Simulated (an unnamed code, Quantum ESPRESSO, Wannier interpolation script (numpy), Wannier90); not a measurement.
# Berry curvature and Hall response of FePt, part 3 of 3

Aim: the intrinsic anomalous Hall and Nernst conductivities of FePt, and how far they are converged.

Quantum ESPRESSO and Wannier90; PBEsol, plane waves, spinors with spin–orbit coupling; Wannier interpolation.

So far. Step 2 (The state with spin–orbit coupling): The run ends ferromagnetic, in the typed pattern.

### 9. Berry-phase sums

Level of this step: Wannier interpolation of PBEsol plane-wave DFT on spinors with spin-orbit coupling, PseudoDojo norm-conserving fully relativistic potentials; rigid bands, intrinsic parts; majority spin along the axis (Wannier interpolation script (numpy)).

Now the model is summed over the zone. Several meshes show the convergence; the finer ones use the symmetry of the state to skip equivalent points.

A script takes Wannier90's subspace and gauge as they are, with no iterations of its own, and reads the exact spin matrices. Pairs of states closer than 0.02 eV are damped in the spin and orbital sums (the key broadening serves the optics alone). Meshes are rounded to multiples of the Wannier mesh, and the results are averaged over the point group, which imposes its zeros and equalities. The key l_leaves_out drops the listed p shells from the orbital operator. Vectors are given as (σ_yz, σ_zx, σ_xy). The axis is that of the majority spin, which the programs print as a positive magnetization (up less down electrons); the magnetic moment of electrons points against their spin, so papers that count along it give the other sign.

The input, berry.in:

```
seed = w
model = wannier90
reduce_mesh = true
fermi_energy = 20.50215
temperature = 300
threads = 4
electrons = 18
moments = -0.000 -0.000 2.995  -0.000 0.000 0.395
meshes = 35 35 28  75 75 60  110 110 88
outer_window = 10.62 65.2
frozen_window = 10.62 23.5
l_leaves_out = 2 5  # p shells of the metals
broadening = 0.1
plane = -0.5 -0.5 -0.0  1 0 0  0 1 0
plane_points = 61
node_window = 0.2
node_mesh = 14
```

The run is started by

```
> python berry.py berry.in
```

The program printed:

```text
Wannier interpolation of Berry-phase quantities

 bands 74, functions 36, k-points 100 (5 5 4), neighbours 6
 states in the outer window: 66 to 73; frozen: 20 to 24
 subspace: Omega_I = 24.0726 A^2 [...]; least singular value of the projections 1.56e-01; [...]; share on the trial orbitals 0.9887
 total spread 30.2080 A^2
   n      centre (A)                     spread (A^2)
   1   -0.0457    0.5881   -0.0147     0.8448
   2    0.6114   -0.0367   -0.0303     0.8620
   3   -0.0111    0.0097    0.5677     0.8796
   4    0.0287   -0.0131    0.6024     0.8983
   5    0.6072    0.0218    0.0011     0.8585
   6   -0.6202   -0.0006    0.0109     0.8656
[...]
sums are averaged over 16 operations of the point group (8 with time reversal)
 Fermi level of the model for 18 electrons at 300 K: 20.5556 eV (+53 meV from the typed one)
 model ready after 28 s

 anomalous Hall conductivity at the Fermi level (S/cm)
   mesh            T = 0: yz          zx          xy    |  T: yz          zx          xy       seconds   points summed
   35   35   28          0.0         0.0      -857.0  |         0.0         0.0      -846.5      46.6     34300
   75   75   60          0.0         0.0      -844.9  |         0.0         0.0      -859.0      39.0     28800
  110  110   88          0.0         0.0      -854.1  |         0.0         0.0      -862.6     126.2     93600
 mesh 35 35 28: spin Hall z:xy x:yz y:zx     353.1     919.9     325.8; orbital    1877.0    1193.2    1272.5; Nernst   0.000   0.000  -0.745
 mesh 75 75 60: spin Hall z:xy x:yz y:zx     352.9     973.6     304.4; orbital    1869.8    1208.6    1276.2; Nernst   0.000   0.000  -0.616
 mesh 110 110 88: spin Hall z:xy x:yz y:zx     348.2     983.9     307.9; orbital    1872.3    1215.8    1277.2; Nernst   0.000   0.000  -0.786
 largest part removed by the averaging on the shifted mesh 35 35 28 (noise of model and mesh): ahc 10, shc 98, ohc 29

 at the Fermi level, T = 300 K: states below 18.000, density of states 1.352 /eV a cell
 anomalous Nernst conductivity yz zx xy (A/(m K)):     0.000     0.000    -0.786
 plasma energies xx yy zz (eV):    6.315    6.315    5.479
 spin moment of the model (muB):    0.000    0.000    3.322
 orbital moment about the atoms (muB):   0.0000   0.0000   0.1453
 spin Hall conductivity ((hbar/e) S/cm); rows current, columns field
   x         0.0        0.0        0.0
             0.0        0.0      983.9
             0.0     -307.9        0.0
   y         0.0        0.0     -983.9
             0.0        0.0        0.0
           307.9        0.0        0.0
   z         0.0      348.2        0.0
          -348.2        0.0        0.0
             0.0        0.0        0.0
 orbital (atom-centred) Hall conductivity ((hbar/e) S/cm); rows current, columns field
   x         0.0        0.0        0.0
             0.0        0.0     1215.8
             0.0    -1277.2        0.0
   y         0.0        0.0    -1215.8
             0.0        0.0        0.0
          1277.2        0.0        0.0
   z         0.0     1872.3        0.0
         -1872.3        0.0        0.0
             0.0        0.0        0.0
[...]
curvature map on 61 x 61 points: largest |Omega| x y z (A^2)       11.5        7.5       22.7

 touching points of neighbouring bands within 0.2 eV: 5 found (9 s; the search isn't exhaustive)
    k (fractional)              lower band  E-EF (eV)  Chern number
  -0.2558   0.2547   0.0622       18       0.184 line or unresolved
  -0.2570  -0.2490   0.0617       18       0.169 line or unresolved
   0.4700   0.1631  -0.0111       17       0.115 line or unresolved
  -0.4299   0.3843  -0.0001       16       0.167 line or unresolved
   0.0000   0.0000  -0.1958       19       0.165       +1

 done after 260 s
```

Wall time 4.3 min (4 threads of Arm Neoverse N1, shared host); peak memory 0.45 GiB; 16 min of CPU time.

Counting electrons on the dense mesh moves the Fermi energy by +53 meV from the typed one; the mesh and smearing of the self-consistent run and the miss of the model all enter. All sums of the script use the moved value.

The model follows the run's bands within 1.5 eV of the Fermi energy to 17 meV r.m.s. and 124 meV at worst, inside the 50 and 400 meV that were set as limits.

On the meshes from coarse to fine the Hall conductivity along the spin axis at 300 K reads -847, -859 and -863 S/cm. The last step changes it by under 1 %, so at the Fermi energy the sum has settled for this model.

On the meshes from coarse to fine the spin Hall component z:xy at 300 K reads 353, 353 and 348 (hbar/e) S/cm. The last step changes it by about 1 %, so at the Fermi energy the sum has settled for this model.

T = 300 K, mesh [110, 110, 88]. The anomalous Hall conductivity, xy by shift of the Fermi energy, zero at the neutral filling:

| shift of the Fermi energy (eV) | anomalous Hall conductivity, xy (S/cm) |
| --- | --- |
| -1.50 | -834 |
| -1.40 | -1197 |
| -1.30 | -1294 |
| -1.20 | -1445 |
| -1.10 | -1327 |
| -1.00 | -1563 |
| -0.90 | -1669 |
| -0.80 | -2059 |
| -0.65 | -2257 |
| -0.55 | -2376 |
| -0.45 | -1846 |
| -0.35 | -1399 |
| -0.25 | -1175 |
| -0.15 | -1065 |
| -0.05 | -921 |
| 0.00 | -863 |
| 0.05 | -813 |
| 0.15 | -732 |
| 0.25 | -619 |
| 0.35 | -370 |
| 0.45 | 166 |
| 0.55 | 239 |
| 0.65 | -88.4 |
| 0.80 | -116 |
| 0.90 | -24.8 |
| 1.00 | 397 |
| 1.10 | 915 |
| 1.20 | 1102 |
| 1.30 | 1100 |
| 1.40 | 1004 |
| 1.50 | 1037 |

T = 300 K, mesh [110, 110, 88]. Spin Hall conductivity, z:xy against shift of the Fermi energy, zero at the neutral filling:

| shift of the Fermi energy (eV) | spin Hall conductivity, z:xy ((hbar/e) S/cm) |
| --- | --- |
| -1.50 | 178 |
| -1.35 | 659 |
| -1.20 | 871 |
| -1.05 | 612 |
| -0.95 | 558 |
| -0.80 | 445 |
| -0.65 | 852 |
| -0.50 | 937 |
| -0.35 | 661 |
| -0.20 | 453 |
| -0.05 | 362 |
| 0.00 | 348 |
| 0.05 | 339 |
| 0.20 | 329 |
| 0.35 | 353 |
| 0.50 | 419 |
| 0.65 | 413 |
| 0.80 | 436 |
| 0.95 | 665 |
| 1.05 | 671 |
| 1.20 | 676 |
| 1.35 | 674 |
| 1.50 | 761 |

The orbital current is built from atom-centred L of d and f shells and p of p-block atoms; its size, and at times its sign, hang on that choice and on the model.

T = 300 K, mesh [110, 110, 88]. Table of orbital Hall conductivity, z:xy by shift of the Fermi energy, zero at the neutral filling:

| shift of the Fermi energy (eV) | orbital Hall conductivity, z:xy ((hbar/e) S/cm) |
| --- | --- |
| -1.50 | 2002 |
| -1.40 | 1900 |
| -1.35 | 1824 |
| -1.25 | 1677 |
| -1.20 | 1692 |
| -1.10 | 1859 |
| -1.00 | 2040 |
| -0.95 | 2034 |
| -0.85 | 1997 |
| -0.75 | 1896 |
| -0.70 | 1792 |
| -0.60 | 1557 |
| -0.55 | 1438 |
| -0.45 | 1278 |
| -0.35 | 1411 |
| -0.30 | 1451 |
| -0.20 | 1597 |
| -0.10 | 1748 |
| -0.05 | 1814 |
| 0.00 | 1872 |
| 0.05 | 1926 |
| 0.10 | 1976 |
| 0.20 | 2072 |
| 0.30 | 2213 |
| 0.35 | 2312 |
| 0.45 | 2487 |
| 0.55 | 2508 |
| 0.60 | 2510 |
| 0.70 | 2340 |
| 0.75 | 2050 |
| 0.85 | 1538 |
| 0.95 | 1539 |
| 1.00 | 1608 |
| 1.10 | 1550 |
| 1.20 | 1403 |
| 1.25 | 1375 |
| 1.35 | 1410 |
| 1.40 | 1394 |
| 1.50 | 1217 |

Sign(Ω) log10(1 + |Ω|/Å²), Ω along z of the filled states over k along [1.0, 0.0, 0.0] and k along [0.0, 1.0, 0.0].

Ten even steps from '_' (-0.59) to '@' (1.02), each cell a mean:
```
____==******++++++++++%%##==----==##%%++++++++++******==____
..##@@####**++++====++**------------**++====++++**####@@##..
**####========------::::::--------::::::------========####**
******========------::::::--------::::::--------======******
++**++========------::::::::::::::::::::------==--====++**++
++++==------------::::::::::::::::::::::------------====++++
++++------------::::::::::::::::::::::::::::------------++++
==++--::::::::::::::::::::::::::::::::::::::::::::::::==++++
##%%==::::::::::::::::::::::::::::::::::::::::::::::::==%%##
**--::::::::::::::::::::::::....::::::::::::::::::::::::--**
----------::::::::::--::::..____..::::--::::::::::----------
----------::::::::::--::::..____..::::--::::::::::----------
**--::::::::::::::::::::::::....::::::::::::::::::::::::--**
##%%==::::::::::::::::::::::::::::::::::::::::::::::::==%%##
==++==::::::::::::::::::::::::::::::::::::::::::::::::--++==
++++------------::::::::::::::::::::::::::::------------++++
++++==------------::::::::::::::::::::::::----------====++++
++**++========------::::::::::::::::::::------========++**++
******========------::::::::----::::::::------========******
**####==========----::::::--------::::::----========--####**
..##@@####**++++====++**------------**++====++++**####@@##..
____==******++++++++++%%##==------##%%++++++++++******==____
```
Columns: k along [1.0, 0.0, 0.0] from -0.5 to 0.5; rows upwards: k along [0.0, 1.0, 0.0] from -0.5 to 0.5.

Touching points found near the Fermi energy:

| k1 | k2 | k3 | lower band of the model | E - EF (eV) | Chern number (0: line or unresolved) |
| --- | --- | --- | --- | --- | --- |
| -0.2558 | 0.2547 | 0.0622 | 18 | 0.184 | 0 |
| -0.257 | -0.249 | 0.0617 | 18 | 0.169 | 0 |
| 0.47 | 0.1631 | -0.0111 | 17 | 0.115 | 0 |
| -0.4299 | 0.3843 | -1.00e-4 | 16 | 0.167 | 0 |
| 0 | 0 | -0.1958 | 19 | 0.165 | 1 |

### 10. Spin Hall conductivity by postw90

postw90 gives one component by its own formula, as a check of size and sign.

The input, w.win:

```
(the same file with)
berry = true
berry_task = shc
shc_method = qiao
berry_kmesh = 25 25 20
shc_alpha = 2
shc_beta = 3
shc_gamma = 1
kubo_adpt_smr = false
kubo_smr_fixed_en_width = 0.1
fermi_energy_min = 19.5022
fermi_energy_max = 21.5022
fermi_energy_step = 0.1
```

The run is started by

```
> OMP_NUM_THREADS=1 mpirun -n 4 postw90.x w > shc.out
```

The program printed:

```text
[excerpt: banners, tables of k-points and intermediate centres left out]
                                    SYSTEM
                                    ------
                              Lattice Vectors (Ang)
                    a_1     2.723500   0.000000   0.000000
                    a_2     0.000000   2.723500   0.000000
                    a_3     0.000000   0.000000   3.720000
                   Unit Cell Volume:      27.59292  (Ang^3)
                        Reciprocal-Space Vectors (Ang^-1)
                    b_1     2.307026   0.000000   0.000000
                    b_2     0.000000   2.307026   0.000000
                    b_3     0.000000   0.000000   1.689028
 *----------------------------------------------------------------------------*
 |   Site       Fractional Coordinate          Cartesian Coordinate (Ang)     |
 +----------------------------------------------------------------------------+
 | fe   1   0.00000   0.00000   0.00000   |    0.00000   0.00000   0.00000    |
 | pt   1   0.50000   0.50000   0.50000   |    1.36175   1.36175   1.86000    |
 *----------------------------------------------------------------------------*
 *-------------------------------- POSTW90 -----------------------------------*
 |  Number of Wannier Functions               :                36             |
 |  Number of electrons per state             :                 1             |
 |  Scissor shift applied to conduction bands :             0.000             |
 |  Number of valence bands                   :       not defined             |
 |  Fermi energy     :      21 steps from   19.502 to   21.502 eV             |
 |  Output verbosity (1=low, 5=high)          :                 1             |
 |  Timing Level (1=low, 5=high)              :                 1             |
[... cut ...]
 +----------------------------------------------------------------------------+
 | Completeness relation is fully satisfied [Eq. (B1), PRB 56, 12847 (1997)]  |
 +----------------------------------------------------------------------------+
 |                  b_k Vectors (Ang^-1) and Weights (Ang^2)                  |
 |                  ----------------------------------------                  |
 |            No.         b_k(x)      b_k(y)      b_k(z)        w_b           |
 |            ---        --------------------------------     --------        |
 +----------------------------------------------------------------------------+
 |                           b_k Directions (Ang^-1)                          |
 |                           -----------------------                          |
 |            No.           x           y           z                         |
 |            ---        --------------------------------                     |
 +----------------------------------------------------------------------------+
 Reading restart information from file w.chk :
 written on   at 19:35:09 ... done
 Reading overlaps from w.mmn in get_AA_R
 Reading spin matrices from w.spn in get_SS_R : Created
 Reading spin matrices from w.spn in get_SHC_R : Created
 Reading overlaps from w.mmn in get_SHC_R
 Properties calculated in module  b e r r y
   * Spin Hall Conductivity
     Qiao's SHC (Phys.Rev.B 98.214402)
     Fermi energy scan
 Calculation started
   k-points       wall      diff
 Interpolation grid: 25 25 20
 Using fixed smearing
       fixed smearing width    0.100 eV
 Output data files related to Spin Hall conductivity:
   * w-shc-fermiscan.dat
 All done: postw90 exiting
```

The component asked for, x:yz, has its spin off the axis of the moments.

T = 0 K, mesh [25, 25, 20]. The spin Hall conductivity, x:yz by shift of the Fermi energy, zero at the Fermi energy typed for the model:

| shift of the Fermi energy (eV) | spin Hall conductivity, x:yz ((hbar/e) S/cm) |
| --- | --- |
| -1.000 | 1401 |
| -0.900 | 1502 |
| -0.800 | 1933 |
| -0.700 | 2252 |
| -0.600 | 2265 |
| -0.500 | 2006 |
| -0.400 | 1838 |
| -0.300 | 1202 |
| -0.200 | 958 |
| -0.100 | 807 |
| 0.000 | 908 |
| 0.100 | 855 |
| 0.200 | 656 |
| 0.300 | 557 |
| 0.400 | 714 |
| 0.500 | 928 |
| 0.600 | 648 |
| 0.700 | 617 |
| 0.800 | 981 |
| 0.900 | 1132 |
| 1.000 | 1514 |

The scan is centred on the Fermi energy typed for the model. At zero temperature and on this coarse mesh it is a rough check: at zero shift it gives 908, and the dense sum at 300 K gave 984 for this component, at a Fermi energy moved by +53 meV. The two also damp close pairs of states differently (0.1 and 0.02 eV), which matters where spin–orbit splittings are that small.

### 11. Size in conductance quanta

The volume an atom is 13.80 Å³, and its cube root, d = 2.40 Å, serves as a length scale. One conductance quantum over that length gives (e²/h)/d = 3.874×10⁻⁵ S / 2.40×10⁻⁸ cm = 1614 S/cm. The computed -863 S/cm is -0.53 of that. For a sample with a resistivity of 50 μΩ cm (σ = 2×10⁴ S/cm, a value assumed for the example) the Hall angle would be -863/20000 = -4.3 %.

### 12. What came out

| Quantity | Value |
| --- | --- |
| state | ferromagnetic |
| anomalous Hall conductivity at 300 K (yz, zx, xy) | 0, 0, -863 S/cm |
| anomalous Nernst conductivity at 300 K | 0, 0, -0.79 A/(m K), in doubt |
| spin Hall conductivity z:xy (spin:current,field) at 300 K | 348 (hbar/e) S/cm |
| Wannier functions | 36, miss along the path 17 meV r.m.s. near the Fermi energy |

At 300 K the intrinsic Hall conductivity along the spin axis is -863 S/cm. The spin Hall conductivity z:xy is 348 (hbar/e) S/cm. Within ±1.0 eV this spin Hall component is largest in size, about 937, with the Fermi energy shifted by -0.50 eV; away from zero shift the mesh wasn't checked. In doubt: the Nernst value (not converged in the mesh). A shift of the Fermi energy by ±0.1 eV moves the largest component between -991 and -772 S/cm. The curvature on the map reaches about 23 Å². The search found 1 touching points with a Chern number within 0.2 eV of the Fermi energy; their charges sum to +1, so the list is not whole. In the results only the spin Hall component with the spin along the moments is given; where spin–orbit splittings are small, it also hangs on the damping of close pairs (0.02 eV here). Only the intrinsic part is computed; wherever there are carriers, scattering adds side-jump and skew parts of either sign. The typed magnetic state was kept.

Computed beside measured (sizes):

| run | computed (S/cm) | measured | ratio |
| --- | --- | --- | --- |
| PBEsol | 863 | 1267 | 0.68 |

How well it matches: The last run gives 0.68 of the measured value, the right size but not more. The cited paper computes 818 S/cm itself, close to the value here, so the miss is not peculiar to this run. The measured part still holds the side jump, and samples differ; the intrinsic part is sensitive to where the functional puts states near the Fermi energy.

[Logs and program files are shortened in this print: banners, set-up blocks, solver, clock and traceback lines can be left out without a mark of their own.]

[Logs are printed without paths, hosts, clocks, repeated set-up lines and the standing remarks that a program may print on its own settings, such as how far it seeks lower states.]

[Hosts, paths, dates, database ids (printed as entryN), source tags and the programs' standing remarks are cut or masked in the printed files.]

[Where a cell is said to come from a database of computed structures, the database is the Materials Project.]

[Lattice constants of own cells that a recipe calls measured were typed without a cited source.]

[This study's Quantum ESPRESSO runs used version 7.5.]
